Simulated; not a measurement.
# Preparing Al2O3 (R-3c) as a host crystal, part 3 of 3

Aim: the runs on the perfect crystal Al2O3 (R-3c) that a defect calculation needs first.

Plane-wave PAW DFT, PBEsol; single point of the host's primitive cell on a dense mesh; PAW set soft_1 (the session's first sound run).

So far: Set-up; Primitive cell on a dense mesh; Self-consistent run; Defect free supercell relaxed from its symmetric sites.

### Step 5. Defect free supercell relaxed from displaced atoms

This step: plane-wave PAW DFT, PBEsol; relaxation of the defect-free supercell from random displacements, a test of the host's stability; PAW set soft_1.

The input, pristine.rattled/input.yaml:

```yaml
crystal:
  lattice:
    - [4.7017057472, 2.7145310788, 8.5451163941]
    - [-4.7017057472, 2.7145310788, 8.5451163941]
    - [0.0, -5.4290621576, 8.5451163941]
  atoms:
    - { symbol: Al, position: [0.3239765989, 0.3239765989, 0.3239765989] }
    - { symbol: Al, position: [0.4260234011, 0.4260234011, 0.4260234011] }
    - { symbol: Al, position: [0.0739765989, 0.0739765989, 0.0739765989] }
    - { symbol: Al, position: [0.1760234011, 0.1760234011, 0.1760234011] }
    - { symbol: O, position: [0.2220841528, 0.0279158472, 0.375] }
    - { symbol: O, position: [0.4720841528, 0.125, 0.2779158472] }
    - { symbol: O, position: [0.0279158472, 0.375, 0.2220841528] }
    - { symbol: O, position: [0.375, 0.2220841528, 0.0279158472] }
    - { symbol: O, position: [0.125, 0.2779158472, 0.4720841528] }
    - { symbol: O, position: [0.2779158472, 0.4720841528, 0.125] }
    - { symbol: Al, position: [0.3239765989, 0.3239765989, 0.8239765989] }
    - { symbol: Al, position: [0.4260234011, 0.4260234011, 0.9260234011] }
    - { symbol: Al, position: [0.0739765989, 0.0739765989, 0.5739765989] }
    - { symbol: Al, position: [0.1760234011, 0.1760234011, 0.6760234011] }
    - { symbol: O, position: [0.2220841528, 0.0279158472, 0.875] }
    - { symbol: O, position: [0.4720841528, 0.125, 0.7779158473] }
    - { symbol: O, position: [0.0279158472, 0.375, 0.7220841528] }
    - { symbol: O, position: [0.375, 0.2220841528, 0.5279158472] }
    - { symbol: O, position: [0.125, 0.2779158472, 0.9720841528] }
    - { symbol: O, position: [0.2779158472, 0.4720841528, 0.625] }
    - { symbol: Al, position: [0.3239765989, 0.8239765989, 0.3239765989] }
    - { symbol: Al, position: [0.4260234011, 0.9260234011, 0.4260234011] }
    - { symbol: Al, position: [0.0739765989, 0.5739765989, 0.0739765989] }
    - { symbol: Al, position: [0.1760234011, 0.6760234011, 0.1760234011] }
    - { symbol: O, position: [0.2220841528, 0.5279158472, 0.375] }
    - { symbol: O, position: [0.4720841528, 0.625, 0.2779158472] }
    - { symbol: O, position: [0.0279158472, 0.875, 0.2220841528] }
    - { symbol: O, position: [0.375, 0.7220841528, 0.0279158472] }
    - { symbol: O, position: [0.125, 0.7779158473, 0.4720841528] }
    - { symbol: O, position: [0.2779158472, 0.9720841528, 0.125] }
    - { symbol: Al, position: [0.3239765989, 0.8239765989, 0.8239765989] }
    - { symbol: Al, position: [0.4260234011, 0.9260234011, 0.9260234011] }
    - { symbol: Al, position: [0.0739765989, 0.5739765989, 0.5739765989] }
    - { symbol: Al, position: [0.1760234011, 0.6760234011, 0.6760234011] }
    - { symbol: O, position: [0.2220841528, 0.5279158472, 0.875] }
    - { symbol: O, position: [0.4720841528, 0.625, 0.7779158473] }
    - { symbol: O, position: [0.0279158472, 0.875, 0.7220841528] }
    - { symbol: O, position: [0.375, 0.7220841528, 0.5279158472] }
    - { symbol: O, position: [0.125, 0.7779158473, 0.9720841528] }
    - { symbol: O, position: [0.2779158472, 0.9720841528, 0.625] }
    - { symbol: Al, position: [0.8239765989, 0.3239765989, 0.3239765989] }
    - { symbol: Al, position: [0.9260234011, 0.4260234011, 0.4260234011] }
    - { symbol: Al, position: [0.5739765989, 0.0739765989, 0.0739765989] }
    - { symbol: Al, position: [0.6760234011, 0.1760234011, 0.1760234011] }
    - { symbol: O, position: [0.7220841528, 0.0279158472, 0.375] }
    - { symbol: O, position: [0.9720841528, 0.125, 0.2779158472] }
    - { symbol: O, position: [0.5279158472, 0.375, 0.2220841528] }
    - { symbol: O, position: [0.875, 0.2220841528, 0.0279158472] }
    - { symbol: O, position: [0.625, 0.2779158472, 0.4720841528] }
    - { symbol: O, position: [0.7779158473, 0.4720841528, 0.125] }
    - { symbol: Al, position: [0.8239765989, 0.3239765989, 0.8239765989] }
    - { symbol: Al, position: [0.9260234011, 0.4260234011, 0.9260234011] }
    - { symbol: Al, position: [0.5739765989, 0.0739765989, 0.5739765989] }
    - { symbol: Al, position: [0.6760234011, 0.1760234011, 0.6760234011] }
    - { symbol: O, position: [0.7220841528, 0.0279158472, 0.875] }
    - { symbol: O, position: [0.9720841528, 0.125, 0.7779158473] }
    - { symbol: O, position: [0.5279158472, 0.375, 0.7220841528] }
    - { symbol: O, position: [0.875, 0.2220841528, 0.5279158472] }
    - { symbol: O, position: [0.625, 0.2779158472, 0.9720841528] }
    - { symbol: O, position: [0.7779158473, 0.4720841528, 0.625] }
    - { symbol: Al, position: [0.8239765989, 0.8239765989, 0.3239765989] }
    - { symbol: Al, position: [0.9260234011, 0.9260234011, 0.4260234011] }
    - { symbol: Al, position: [0.5739765989, 0.5739765989, 0.0739765989] }
    - { symbol: Al, position: [0.6760234011, 0.6760234011, 0.1760234011] }
    - { symbol: O, position: [0.7220841528, 0.5279158472, 0.375] }
    - { symbol: O, position: [0.9720841528, 0.625, 0.2779158472] }
    - { symbol: O, position: [0.5279158472, 0.875, 0.2220841528] }
    - { symbol: O, position: [0.875, 0.7220841528, 0.0279158472] }
    - { symbol: O, position: [0.625, 0.7779158473, 0.4720841528] }
    - { symbol: O, position: [0.7779158473, 0.9720841528, 0.125] }
    - { symbol: Al, position: [0.8239765989, 0.8239765989, 0.8239765989] }
    - { symbol: Al, position: [0.9260234011, 0.9260234011, 0.9260234011] }
    - { symbol: Al, position: [0.5739765989, 0.5739765989, 0.5739765989] }
    - { symbol: Al, position: [0.6760234011, 0.6760234011, 0.6760234011] }
    - { symbol: O, position: [0.7220841528, 0.5279158472, 0.875] }
    - { symbol: O, position: [0.9720841528, 0.625, 0.7779158473] }
    - { symbol: O, position: [0.5279158472, 0.875, 0.7220841528] }
    - { symbol: O, position: [0.875, 0.7220841528, 0.5279158472] }
    - { symbol: O, position: [0.625, 0.7779158473, 0.9720841528] }
    - { symbol: O, position: [0.7779158473, 0.9720841528, 0.625] }
basis:
  ecutwfc: 420
  xc_grid: 2
hamiltonian:
  xc: pbesol
  pseudopotentials: { kind: paw, paw: { folder: soft_1 }, xc_functional: pbe }
kpoints:
  mp_grid: { grid: [1, 1, 1], shift: [0.25, 0.25, 0.25] }
scf:
  occupations: { method: fermi_dirac, width: 0.01 }
  max_iter: 80
output:
  forces: true
relax:
  f_tol: 0.01
  max_steps: 120
  random_displacement: { amplitude: 0.08, seed: 603 }
checkpoint:
  write: "../pristine.rattled.run"
  compress: false
  write_wavefunctions: false
  write_every: 100000
```

Command:

```
> dft run input.yaml --threads 4 --pin off --max-ram 7536MiB --backend cpu --events-out ev --progress --plain --runs-dir out
```

Numbers of over 12 decimals in the logs are rounded to 6 here.

Output:

```text
[...]
Crystal: 80 atoms, lattice volume = 654.364 Å³
Basis set: ecut = 420 eV, 12761 PW (Γ), exchange–correlation on 144×144×144 points (8 copies of the dense FFT grid, shifted against one another)
Bands: 272, of which v1, the nominal top of the filled ones, is band 192 counted from 1 (191 counted from 0)
Symmetry: 1 space group operations
k-points: 1
[...]
SCF iter   1: F=—  HF=-43853.480756 eV  |F-HF|=—  |Δ(HF+E_count)|=         —  Δρ=1.27e-1  dr2=9.82e1  ethr=3.10e-3  ⟨swp⟩=6.0  Hψ=1164  notcnv=0  defer=63
[...]
SCF iter   9: F=-43824.388560 eV  HF=-43824.388560 eV  |F-HF|=6.79e-9  |Δ(HF+E_count)|=   6.91e-7  Δρ=5.18e-6  dr2=9.90e-8  ethr=6.51e-10  ⟨swp⟩=4.0  Hψ=771  notcnv=0
SCF 1 converged in 9 iterations: F = -43824.388560 eV  dr2 = 9.90e-8
[...]
relax step   1: F+E_penalty+E_count = -43824.38856049 eV  Δ(F+E_penalty+E_count) = +0.000e0 eV  max|allowed force component| = 2.927e0 eV/Å  Δτ_max = 0.0000 Å  (9 SCF iters, dr2 threshold 2.50e-6 eV, accepted)
[...]
relax step   2: F+E_penalty+E_count = -43827.67870119 eV  Δ(F+E_penalty+E_count) = -3.290e0 eV  max|allowed force component| = 2.008e0 eV/Å  Δτ_max = 0.0612 Å  (6 SCF iters, dr2 threshold 1.00e-4 eV, accepted)
relax step   3: F+E_penalty+E_count = -43829.77064424 eV  Δ(F+E_penalty+E_count) = -2.092e0 eV  max|allowed force component| = 1.679e-2 eV/Å  Δτ_max = 0.0773 Å  (6 SCF iters, dr2 threshold 1.00e-4 eV, accepted)
relax step   4: F+E_penalty+E_count = -43829.77064848 eV  Δ(F+E_penalty+E_count) = -4.241e-6 eV  max|allowed force component| = 1.673e-2 eV/Å  Δτ_max = 0.0000 Å  (4 SCF iters, accepted)
SCF iter   1: F=—  HF=-43829.770505 eV  |F-HF|=—  |Δ(HF+E_count)|=         —  Δρ=1.53e-4  dr2=1.22e-4  ethr=6.71e-7  ⟨swp⟩=2.0  Hψ=516  notcnv=0  defer=73
[...]
SCF iter   5: F=-43829.770930 eV  HF=-43829.770930 eV  |F-HF|=3.73e-9  |Δ(HF+E_count)|=   1.05e-8  Δρ=1.22e-6  dr2=7.24e-9  ethr=2.60e-11  ⟨swp⟩=4.0  Hψ=701  notcnv=0
SCF 5 converged in 5 iterations: F = -43829.770930 eV  dr2 = 7.24e-9
relax step   5: F+E_penalty+E_count = -43829.77093005 eV  Δ(F+E_penalty+E_count) = -2.816e-4 eV  max|allowed force component| = 3.870e-4 eV/Å  Δτ_max = 0.0019 Å  (5 SCF iters, accepted)
SCF converged after 5 iterations
Free energy (F): -43829.770930 eV
[...]
Internal energy: -43829.770930 eV  (E = F + TS)
E sigma→0 (E₀):  -43829.770930 eV
Fermi energy:    11.526001 eV
[...]
--- Forces (eV/Å), atoms counted from 1 ---
  atom   1  Al     0.00003189    -0.00013005     0.00033192
  atom   2  Al    -0.00005687     0.00022317    -0.00005764
  atom   3  Al    -0.00006513     0.00013599    -0.00008366
  atom   4  Al     0.00014141    -0.00003582    -0.00022373
  atom   5  O     -0.00019925    -0.00005508     0.00002751
  atom   6  O      0.00005356     0.00007922     0.00012950
  atom   7  O      0.00011902     0.00021990    -0.00009817
  atom   8  O     -0.00002823    -0.00007543     0.00014056
  atom   9  O     -0.00020483    -0.00001986     0.00007843
  atom  10  O     -0.00002372    -0.00006110     0.00025027
  atom  11  Al     0.00023198    -0.00004436    -0.00003169
  atom  12  Al    -0.00012227     0.00006029    -0.00028005
  atom  13  Al     0.00015846     0.00038694    -0.00021067
  atom  14  Al    -0.00004577     0.00001844     0.00027789
  atom  15  O     -0.00004933    -0.00018300    -0.00005360
  atom  16  O      0.00009398    -0.00003020     0.00003182
  atom  17  O      0.00009772    -0.00004489     0.00000329
  atom  18  O     -0.00012197     0.00004909     0.00009103
  atom  19  O     -0.00006098     0.00008445     0.00007583
  atom  20  O     -0.00004721    -0.00002511     0.00013076
  atom  21  Al    -0.00016916     0.00006877    -0.00032133
  atom  22  Al    -0.00001802     0.00018872    -0.00020071
  atom  23  Al    -0.00010978    -0.00008023    -0.00004026
  atom  24  Al    -0.00007944    -0.00005308     0.00009611
  atom  25  O     -0.00015810     0.00006615     0.00025390
  atom  26  O     -0.00003363     0.00019464     0.00015956
  atom  27  O     -0.00003515     0.00004188    -0.00006640
  atom  28  O      0.00009449     0.00004074     0.00012194
  atom  29  O     -0.00014847     0.00007926     0.00008973
  atom  30  O     -0.00013049    -0.00016108     0.00009465
  atom  31  Al    -0.00023275    -0.00006166     0.00008497
  atom  32  Al     0.00015845    -0.00009319    -0.00005948
  atom  33  Al    -0.00008875     0.00022745    -0.00003360
  atom  34  Al     0.00007676     0.00001251    -0.00003989
  atom  35  O     -0.00014162    -0.00003871     0.00018072
  atom  36  O      0.00014279    -0.00004920    -0.00005412
  atom  37  O     -0.00001320    -0.00028552     0.00027541
  atom  38  O      0.00014145     0.00014317     0.00007197
  atom  39  O     -0.00000289    -0.00006923     0.00018348
  atom  40  O     -0.00008401    -0.00006998     0.00006970
[...]
atom  69  O      0.00022119     0.00007571     0.00000987
  atom  70  O     -0.00000266     0.00014516    -0.00006594
  atom  71  Al     0.00001121     0.00001105    -0.00018115
  atom  72  Al     0.00007373    -0.00014638    -0.00011323
  atom  73  Al     0.00005017    -0.00001461    -0.00001706
  atom  74  Al     0.00004873     0.00023306    -0.00029509
  atom  75  O      0.00015459     0.00014951    -0.00028199
  atom  76  O     -0.00010148    -0.00030267    -0.00003051
  atom  77  O      0.00023009    -0.00004922    -0.00017955
  atom  78  O      0.00001828    -0.00014753    -0.00003360
  atom  79  O     -0.00000023    -0.00000190     0.00000940
  atom  80  O      0.00007174    -0.00003928    -0.00001420
  max |Σ_I F_I| component: 4.80e-6 eV/Å
--- Relaxed structure (5 steps of the walk, 5 accepted, 0 SCFs on fresh bases) ---
  F+E_penalty+E_count = -43829.77093005 eV   max|allowed force component| = 3.870e-4 eV/Å
  atoms:
    - { symbol: Al, position: [0.324195, 0.324509, 0.322704] }
    - { symbol: Al, position: [0.426117, 0.426431, 0.424631] }
    - { symbol: Al, position: [0.074199, 0.074509, 0.072707] }
    - { symbol: Al, position: [0.176119, 0.176435, 0.174630] }
    - { symbol: O, position: [0.221951, 0.028678, 0.373669] }
    - { symbol: O, position: [0.471949, 0.125471, 0.276873] }
    - { symbol: O, position: [0.028363, 0.375473, 0.220464] }
    - { symbol: O, position: [0.375159, 0.222265, 0.026873] }
    - { symbol: O, position: [0.125158, 0.278677, 0.470460] }
    - { symbol: O, position: [0.278364, 0.472264, 0.123666] }
    - { symbol: Al, position: [0.324194, 0.324514, 0.822706] }
    - { symbol: Al, position: [0.426122, 0.426433, 0.924628] }
    - { symbol: Al, position: [0.074194, 0.074511, 0.572709] }
    - { symbol: Al, position: [0.176119, 0.176432, 0.674628] }
    - { symbol: O, position: [0.221951, 0.028681, 0.873666] }
    - { symbol: O, position: [0.471949, 0.125476, 0.776874] }
    - { symbol: O, position: [0.028363, 0.375471, 0.720461] }
    - { symbol: O, position: [0.375159, 0.222261, 0.526874] }
    - { symbol: O, position: [0.125157, 0.278679, 0.970463] }
    - { symbol: O, position: [0.278363, 0.472263, 0.623668] }
    - { symbol: Al, position: [0.324199, 0.824509, 0.322708] }
    - { symbol: Al, position: [0.426117, 0.926433, 0.424632] }
    - { symbol: Al, position: [0.074198, 0.574511, 0.072705] }
    - { symbol: Al, position: [0.176118, 0.676433, 0.174629] }
    - { symbol: O, position: [0.221949, 0.528674, 0.373669] }
    - { symbol: O, position: [0.471948, 0.625469, 0.276878] }
    - { symbol: O, position: [0.028366, 0.875472, 0.220461] }
    - { symbol: O, position: [0.375156, 0.722266, 0.026875] }
    - { symbol: O, position: [0.125160, 0.778676, 0.470459] }
    - { symbol: O, position: [0.278367, 0.972264, 0.123667] }
    - { symbol: Al, position: [0.324197, 0.824511, 0.822707] }
    - { symbol: Al, position: [0.426119, 0.926437, 0.924628] }
    - { symbol: Al, position: [0.074196, 0.574508, 0.572708] }
    - { symbol: Al, position: [0.176117, 0.676434, 0.674628] }
    - { symbol: O, position: [0.221950, 0.528678, 0.873666] }
    - { symbol: O, position: [0.471950, 0.625473, 0.776877] }
    - { symbol: O, position: [0.028363, 0.875473, 0.720457] }
    - { symbol: O, position: [0.375155, 0.722265, 0.526878] }
    - { symbol: O, position: [0.125158, 0.778679, 0.970458] }
    - { symbol: O, position: [0.278364, 0.972264, 0.623669] }
    - { symbol: Al, position: [0.824197, 0.324510, 0.322710] }
    - { symbol: Al, position: [0.926117, 0.426437, 0.424630] }
    - { symbol: Al, position: [0.574196, 0.074509, 0.072707] }
    - { symbol: Al, position: [0.676120, 0.176434, 0.174627] }
    - { symbol: O, position: [0.721950, 0.028680, 0.373666] }
    - { symbol: O, position: [0.971951, 0.125472, 0.276876] }
    - { symbol: O, position: [0.528363, 0.375471, 0.220459] }
    - { symbol: O, position: [0.875160, 0.222262, 0.026875] }
    - { symbol: O, position: [0.625156, 0.278681, 0.470460] }
    - { symbol: O, position: [0.778364, 0.472264, 0.123672] }
    - { symbol: Al, position: [0.824196, 0.324510, 0.822707] }
    - { symbol: Al, position: [0.926118, 0.426432, 0.924633] }
    - { symbol: Al, position: [0.574199, 0.074513, 0.572704] }
    - { symbol: Al, position: [0.676116, 0.176437, 0.674631] }
    - { symbol: O, position: [0.721949, 0.028681, 0.873667] }
    - { symbol: O, position: [0.971950, 0.125471, 0.776875] }
    - { symbol: O, position: [0.528364, 0.375477, 0.720459] }
    - { symbol: O, position: [0.875156, 0.222266, 0.526877] }
    - { symbol: O, position: [0.625159, 0.278679, 0.970460] }
    - { symbol: O, position: [0.778364, 0.472267, 0.623669] }
    - { symbol: Al, position: [0.824195, 0.824514, 0.322707] }
    - { symbol: Al, position: [0.926122, 0.926434, 0.424628] }
    - { symbol: Al, position: [0.574193, 0.574512, 0.072709] }
    - { symbol: Al, position: [0.676122, 0.676432, 0.174630] }
    - { symbol: O, position: [0.721948, 0.528681, 0.373671] }
    - { symbol: O, position: [0.971950, 0.625475, 0.276875] }
    - { symbol: O, position: [0.528365, 0.875469, 0.220463] }
    - { symbol: O, position: [0.875159, 0.722265, 0.026874] }
    - { symbol: O, position: [0.625155, 0.778682, 0.470464] }
    - { symbol: O, position: [0.778364, 0.972264, 0.123668] }
    - { symbol: Al, position: [0.824196, 0.824512, 0.822706] }
    - { symbol: Al, position: [0.926119, 0.926434, 0.924629] }
    - { symbol: Al, position: [0.574195, 0.574515, 0.572708] }
    - { symbol: Al, position: [0.676119, 0.676435, 0.674634] }
    - { symbol: O, position: [0.721949, 0.528680, 0.873672] }
    - { symbol: O, position: [0.971951, 0.625472, 0.776874] }
    - { symbol: O, position: [0.528365, 0.875475, 0.720462] }
    - { symbol: O, position: [0.875157, 0.722267, 0.526875] }
    - { symbol: O, position: [0.625157, 0.778680, 0.970462] }
    - { symbol: O, position: [0.778365, 0.972267, 0.623666] }
```

Run time: 36 s. Hardware: 4 threads of Arm Neoverse V1, shared host; peak memory 1.3 GiB.

Relaxation path:

| step | energy less that of the first step (eV) | largest force component (eV/Å) |
| --- | --- | --- |
| 1 | 0.0000 | 2.9269 |
| 2 | -3.2901 | 2.0080 |
| 3 | -5.3821 | 0.0168 |
| 4 | -5.3821 | 0.0167 |
| 5 | -5.3824 | 0.0004 |

The relaxation ends 67 meV an atom lower than the displaced start, with a largest force component of 3.9e-4 eV/Å.

### Step 6. Summary of results

```yaml
supercell_relaxed_in_its_symmetry_less_the_displaced_and_relaxed_one: 0.000 eV
energy_an_atom_at_one_point_at_less_that_on_the_dense_mesh: 0.004 eV
```

**Reading.** Step 5: The energy fell by 5.382 eV from the randomly displaced start; the atoms end within 0.005 Å of the sites as typed, once the mean shift is taken out. The displaced cell ends within 0.01 eV of the symmetric one relaxed in its symmetry, so no lower structure shows in this supercell. All at zero temperature.

[Logs are printed without paths, hosts, clocks, repeated set-up lines and the standing remarks that a program may print on its own settings, such as how far it seeks lower states.]

[Hosts, paths, dates, database ids (printed as entryN), source tags and the programs' standing remarks are cut or masked in the printed files.]

[Runs of the host that timed out are not shown.]

[For some hosts the program warned that the k-mesh of the response run may be too coarse for force constants and the static dielectric constant; such warnings are not always shown.]
